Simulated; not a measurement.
# Y2S3 (Pnma): Cl_S, q = +1, part 2 of 2

Aim: the structure, spin and electronic states of Cl_S in Y2S3 (Pnma) with charge +1. The model is a cell of 80 host atoms with 1 S taken out and 1 Cl put in.

Plane-wave PAW DFT, PBEsol; relaxation and single points of a defect supercell at fixed charge in a uniform background.

So far: The starting structure; Geometry, PBEsol.

### 3. Levels and charges at this geometry

Level of this step: plane-wave PAW DFT, PBEsol; single point of a charged defect supercell on the structure relaxed with PBEsol.

This run also reports how far each state near the gap is spread.

Contents of qp1.point/input.yaml:

```yaml
crystal:
  checkpoint: "../qp1.relax.run"
  host: checkpoint
total_charge: 1
basis:
  ecutwfc: 420
  xc_grid: 2
hamiltonian:
  xc: pbesol
kpoints:
  mp_grid: { grid: [1, 1, 1] }
scf:
  occupations: { method: fixed }
  max_iter: 80
output:
  forces: true
  eigenvalues: true
  charged_corrections:
    epsilon: [8.76, 8.51, 9.09]
    static_epsilon: [17.61, 17.53, 18.94]
    defect_position: [0.453713, 0.4375, 0.373145]
  eigenstates: { localisation: true }
  populations: true
  band_densities: [{ bands: [v1, v1] }, { bands: [c1, c1] }]
  write_density: true
  write_potential: true
  volumetric_format: npy
  elf: true
checkpoint:
  read: "../qp1.relax.run"
  write: "../qp1.point.run"
  compress: false
  write_wavefunctions: false
  write_every: 100000
```

Run with:

```
> dft run input.yaml --threads 4 --pin off --max-ram 6594MiB --backend cpu --events-out ev --progress --plain --runs-dir out
```

Numbers of over 12 decimals in the logs are rounded to 6 here.

The program printed:

```text
[...]
crystal.checkpoint: the structure is that of <dir>, a `relax` run, at its step 6: its result, under pbesol at a charge of 1 e; 80 atoms read, 0 with a starting moment; crystal.structure_sha256 for this input is
[...]
Crystal: 80 atoms, lattice volume = 1659.791 Å³
Basis set: ecut = 420 eV, 32499 PW (Γ), exchange–correlation on 144×216×144 points (8 copies of the dense FFT grid, shifted against one another)
Bands: 400, of which v1, the nominal top of the filled ones, is band 320 counted from 1 (319 counted from 0)
Symmetry: 1 space group operations
[...]
k-points: 1
[...]
SCF iter   1: F=—  HF=-164276.861007 eV  |F-HF|=—  |Δ(HF+E_count)|=         —  Δρ=5.67e-7  dr2=8.72e-9  ethr=4.29e-12  ⟨swp⟩=3.0  Hψ=973  notcnv=0
[...]
SCF iter   2: F=-164276.861007 eV  HF=-164276.861007 eV  |F-HF|=2.62e-10  |Δ(HF+E_count)|=  5.24e-10  Δρ=3.49e-7  dr2=2.93e-9  ethr=1.36e-12  ⟨swp⟩=6.0  Hψ=1796  notcnv=0
SCF 1 converged in 2 iterations: F = -164276.861007 eV  dr2 = 2.93e-9
[...]
SCF converged after 2 iterations
Free energy (F): -164276.861007 eV
[...]
Internal energy: -164276.861007 eV  (E = F + TS)
E sigma→0 (E₀):  -164276.861007 eV
Fermi energy:    9.197348 eV
[...]
--- Forces (eV/Å), atoms counted from 1 ---
  atom   1  Y     -0.00088078     0.00251922     0.00068073
  atom   2  Y      0.00125658     0.00094605     0.00075665
  [... 18 atoms left out ...]
  atom  21  Y     -0.00040878     0.00391136     0.00174040
  [... 3 atoms left out ...]
  atom  25  Y      0.00482157    -0.00046760     0.00190389
  [... 1 atom left out ...]
  atom  27  Y     -0.00010845     0.00039005     0.00038556
  [... 1 atom left out ...]
  atom  29  S      0.00077201    -0.00039860    -0.00083239
  [... 1 atom left out ...]
  atom  31  Cl     0.00094601    -0.00022401    -0.00285330
  [... 5 atoms left out ...]
  atom  37  S      0.00130412     0.00203990     0.00082944
  [... 3 atoms left out ...]
  atom  41  Y      0.00131210    -0.00261724     0.00150261
  [... 5 atoms left out ...]
  atom  47  Y     -0.00075473    -0.00080510    -0.00054546
  [... 1 atom left out ...]
  atom  49  S      0.00080227     0.00038962    -0.00217398
  [... 7 atoms left out ...]
  atom  57  S      0.00095049    -0.00184131    -0.00005550
  [... 23 atoms left out ...]
  max |Σ_I F_I| component: 2.11e-5 eV/Å
[...]
F Makov-Payne    = n/a  (the rows are of the electrons' constant alone; dft place-levels tells what screens the charge)
[...]
--- Band table (eV) ---
[...]
--- Löwdin populations: 80 sites ---
  site symbol       q [e]
     0      Y     10.4119
     1      Y     10.4148
  [... 18 atoms left out ...]
    20      Y     10.4060
  [... 3 atoms left out ...]
    24      Y     10.3456
  [... 1 atom left out ...]
    26      Y     10.3310
  [... 1 atom left out ...]
    28      S      6.3622
  [... 1 atom left out ...]
    30     Cl      7.1543
  [... 5 atoms left out ...]
    36      S      6.4050
  [... 3 atoms left out ...]
    40      Y     10.4060
  [... 5 atoms left out ...]
    46      Y     10.3310
  [... 1 atom left out ...]
    48      S      6.3621
  [... 7 atoms left out ...]
    56      S      6.4050
  [... 23 atoms left out ...]
  spilling = 0.003895 (of n_electrons = 640.000000)
--- Band densities, each state counted as filled ---
  window                                       electrons  max residual (eV)  cut levels
  bands: [v1, v1]                               2.000000             2.5e-9           0
  bands: [c1, c1]                               2.000000             4.3e-5           0
```

Run time: 18 s. Hardware: 4 threads of Arm Neoverse V1, shared host; peak memory 2 GiB.

From eigenstates.tsv, first k-point; energies on the run's zero. The participation number counts the atoms that a state is spread over, of 80; bands count from 0.

| spin | band | energy (eV) | occupation | participation | largest share on | share |
| --- | --- | --- | --- | --- | --- | --- |
| both | 314 | 8.668 | 2.00 | 48.0 | S34 | 0.05 |
| both | 315 | 8.740 | 2.00 | 36.8 | S18 | 0.05 |
| both | 316 | 8.852 | 2.00 | 37.8 | S33 | 0.06 |
| both | 317 | 8.860 | 2.00 | 41.9 | S54 | 0.05 |
| both | 318 | 8.914 | 2.00 | 43.7 | S71 | 0.04 |
| both | 319 | 9.197 | 2.00 | 54.9 | S73 | 0.03 |
| both | 320 | 9.682 | 0.00 | 69.2 | Y26 | 0.02 |
| both | 321 | 10.789 | 0.00 | 59.1 | Y46 | 0.03 |
| both | 322 | 10.801 | 0.00 | 50.0 | Y25 | 0.04 |
| both | 323 | 10.825 | 0.00 | 52.9 | Y26 | 0.04 |
| both | 324 | 11.118 | 0.00 | 54.9 | Y24 | 0.04 |

Under PBEsol at the zone centre alone, the highest filled state is spread over 55 of 80 atoms, and the lowest empty one, 0.48 eV above it, is spread over 69 of 80 atoms.

Valence electrons by atom (Löwdin), nearest atoms first, with the excess over far atoms of the same element, which can also hold differences between inequivalent host sites (the log counts sites from 0):

| atom | distance from the centre (Å) | electrons | excess |
| --- | --- | --- | --- |
| Cl31 | 0.01 | 7.154 | - |
| Y41 | 2.84 | 10.406 | 0.034 |
| Y21 | 2.84 | 10.406 | 0.034 |
| Y47 | 2.87 | 10.331 | -0.041 |
| Y27 | 2.88 | 10.331 | -0.041 |
| Y25 | 2.94 | 10.346 | -0.026 |
| S49 | 3.34 | 6.362 | 0.009 |
| S29 | 3.34 | 6.362 | 0.009 |

Smooth density of the highest filled band in the ac plane at fractional y = 0.437, through the centre, with atoms of Y and Cl and S within 0.45 Å of it.

Ten even steps from '0' (0.00 × 1e-2 Å⁻³) to '9' (1.62 × 1e-2 Å⁻³), each cell a mean:
```
000000000000000026740000000000
000000000000000012210011100000
000000000000000000000134310000
000000000000000000000134300000
000000012321000000000000000000
100000027852001200000136520000
100000004752000000000146520000
000000121000000000000012110000
000000267300000000000000000001
001100134310000000000000000000
013420001110000000000000000000
015961000000000000010011100000
002420000000000000000011100000
012232100000122000000000000000
126984100000010000000000000000
013432000000011000000000000000
000000000000022100000000000000
000000000000000000000000000011
200000000000000000000000000244
410000000000000001221000000257
100000000000000013785200000001
000000000000000002698310002552
100000000000000001112100001564
000000011000000038940000000121
```
Columns run along a (10.5 Å), rows up along c (10.3 Å). Atoms in or near the plane, at fractional coordinates: Y at (0.51, 0.81), Y at (0.01, 0.69), Y at (0.70, 0.51), Y at (0.19, 0.01), Cl at (0.45, 0.37), S at (0.95, 0.13), S at (0.62, 0.06), S at (0.12, 0.44), S at (0.27, 0.69), S at (0.77, 0.80).

Smooth density of the lowest empty band in the ac plane at fractional y = 0.437, through the centre, with atoms of Y and Cl and S within 0.45 Å of it.

Ten steps, logarithmic in the rise over the least value, from '0' (0.00 × 1e-2 Å⁻³) to '9' (1.06 × 1e-2 Å⁻³), each cell a mean:
```
456787535677776555677778876544
567888766777887653445566665545
677888766777898742122234433345
778877666667787633210001110135
788876666555434677631002441025
899865555321002799754221221004
799743222121004788765443111102
654310123431025677766555455555
741110012210135677777666667888
764433333333345667787766777888
766676666665444556787556777777
667888877776543345676656766666
455678777766532124566777766555
313553455555420002467887665555
415775112333232001356776655666
632554100112234212345555556677
752111000112355433333444445677
764211122223456543222222345677
754333444444566653100000124677
543345555555666641122000124577
211356776655666522553001223333
410368887665555413652344544224
201468887666555422257777765312
124566656666665445688888876421
```
Columns run along a (10.5 Å), rows up along c (10.3 Å). Atoms in or near the plane, at fractional coordinates: Y at (0.51, 0.81), Y at (0.01, 0.69), Y at (0.70, 0.51), Y at (0.19, 0.01), Cl at (0.45, 0.37), S at (0.95, 0.13), S at (0.62, 0.06), S at (0.12, 0.44), S at (0.27, 0.69), S at (0.77, 0.80).

Valence density in the ac plane at fractional y = 0.437, through the centre, with atoms of Y and Cl and S within 0.45 Å of it. It is the smooth field of the valence electrons, not physical close to the nuclei.

Values in e/Å³, 13 rows by 16 columns, each cell a mean:
```
0.1 0.2 1.6 2.4 0.7 0.1 0.1 0.1 0.3 0.5 0.4 0.2 0.2 0.1 0.1 0.1
0.1 0.1 0.1 0.2 0.1 0.1 0.2 1.3 2.1 0.7 0.2 0.5 0.8 0.5 0.1 0.1
0.4 0.2 0.1 0.3 0.5 0.3 0.4 2.5 3.4 1.3 0.3 0.9 0.6 0.9 0.3 0.2
3.1 1.3 0.3 0.9 0.8 0.9 0.3 0.5 0.8 0.3 0.2 0.5 0.8 0.5 0.3 2.0
2.8 1.1 0.2 0.7 0.9 0.8 0.2 0.1 0.1 0.1 0.1 0.2 0.2 0.1 0.2 1.7
0.3 0.4 0.3 0.2 0.3 0.2 0.1 0.0 0.1 0.1 1.2 2.2 0.8 0.1 0.1 0.2
0.4 0.9 0.9 0.5 0.1 0.1 0.2 0.3 0.2 0.2 2.3 3.4 1.5 0.1 0.1 0.1
0.4 0.9 0.9 0.5 0.1 0.2 1.1 1.3 1.0 0.2 0.4 0.8 0.3 0.0 0.0 0.1
0.2 0.4 0.3 0.1 0.0 0.2 1.1 1.3 1.0 0.1 0.1 0.1 0.1 0.0 0.0 0.1
0.2 0.1 0.1 0.0 0.0 0.1 0.2 0.4 0.2 0.1 0.0 0.0 0.0 0.1 0.1 0.2
0.6 0.1 0.1 0.1 0.1 0.0 0.0 0.1 0.1 0.2 0.2 0.1 0.0 0.2 0.7 0.9
0.9 0.3 0.4 0.6 0.2 0.0 0.0 0.1 0.4 0.9 0.9 0.4 0.1 0.3 0.9 0.7
0.3 0.4 2.5 3.3 1.1 0.1 0.0 0.1 0.5 0.9 0.9 0.6 0.1 0.1 0.4 0.5
```
Columns run along a (10.5 Å), rows up along c (10.3 Å). Atoms in or near the plane, at fractional coordinates: Y at (0.51, 0.81), Y at (0.01, 0.69), Y at (0.70, 0.51), Y at (0.19, 0.01), Cl at (0.45, 0.37), S at (0.95, 0.13), S at (0.62, 0.06), S at (0.12, 0.44), S at (0.27, 0.69), S at (0.77, 0.80).

From the caveats of place-levels on the PBEsol run of this state at the zone centre alone, each cut to its opening words:

- charge +1: how wide its charge is, is not read beside other atoms or cores, and a band state would take no correction
- charge +1: its only k-point is the zone centre, where a defect's energies can be off by tenths of an eV or more

### 4. Summary of results

- charge: +1
- total moment: none, the run has no spin polarisation
- energy gained in the first finished relaxation of this state as set up: 1.27 eV, from the randomly displaced start
- largest displacement from the ideal sites: 0.14 Å
- neighbours of Cl31: Y 2.83, Y 2.83, Y 2.88, Y 2.88, Y 2.95, S 3.35, S 3.35 Å
- correction by place-levels, image charge and alignment (PBEsol): 0.08 eV
- move of Cl31 off its site: 0.02 Å
- highest filled state at the first k-point: spread over 55 of 80 atoms
- lowest empty state at the first k-point: 0.48 eV above it, spread over 69 of 80 atoms

**Reading.** At charge +1 the cell relaxes by 1.27 eV from its start (a figure that depends in part on that start) in its first finished relaxation; after the last one (PBEsol) atoms stand up to 0.14 Å from the ideal sites; at the first k-point the highest filled state is spread over 55 of 80 atoms and the lowest empty one lies 0.48 eV above it. place-levels (PBEsol) holds charge +1 at 0 μB, and puts (+1/0) at 0.37 eV above the valence top, with a gap of 0.45 eV. The energy fell by 1.267 eV from the randomly displaced start; against the sites as typed, Y25 ends farthest off, by 0.14 Å, once the mean shift is taken out. What this leaves open: sampling at the zone centre alone can move energies of charged and open-shell states by tenths of an eV or more in cells of this size; PBEsol makes the gap too small and tends to spread out bound carriers.

[Logs are printed without paths, hosts, clocks, repeated set-up lines and the standing remarks that a program may print on its own settings, such as how far it seeks lower states.]

[Hosts, paths, dates, database ids (printed as entryN), source tags and the programs' standing remarks are cut or masked in the printed files.]

[A defect's name tells the site on which it was built; relaxed atoms can leave that site.]

[For some hosts the program warned that the k-mesh of the response run may be too coarse for force constants and the static dielectric constant; such warnings are not shown here.]
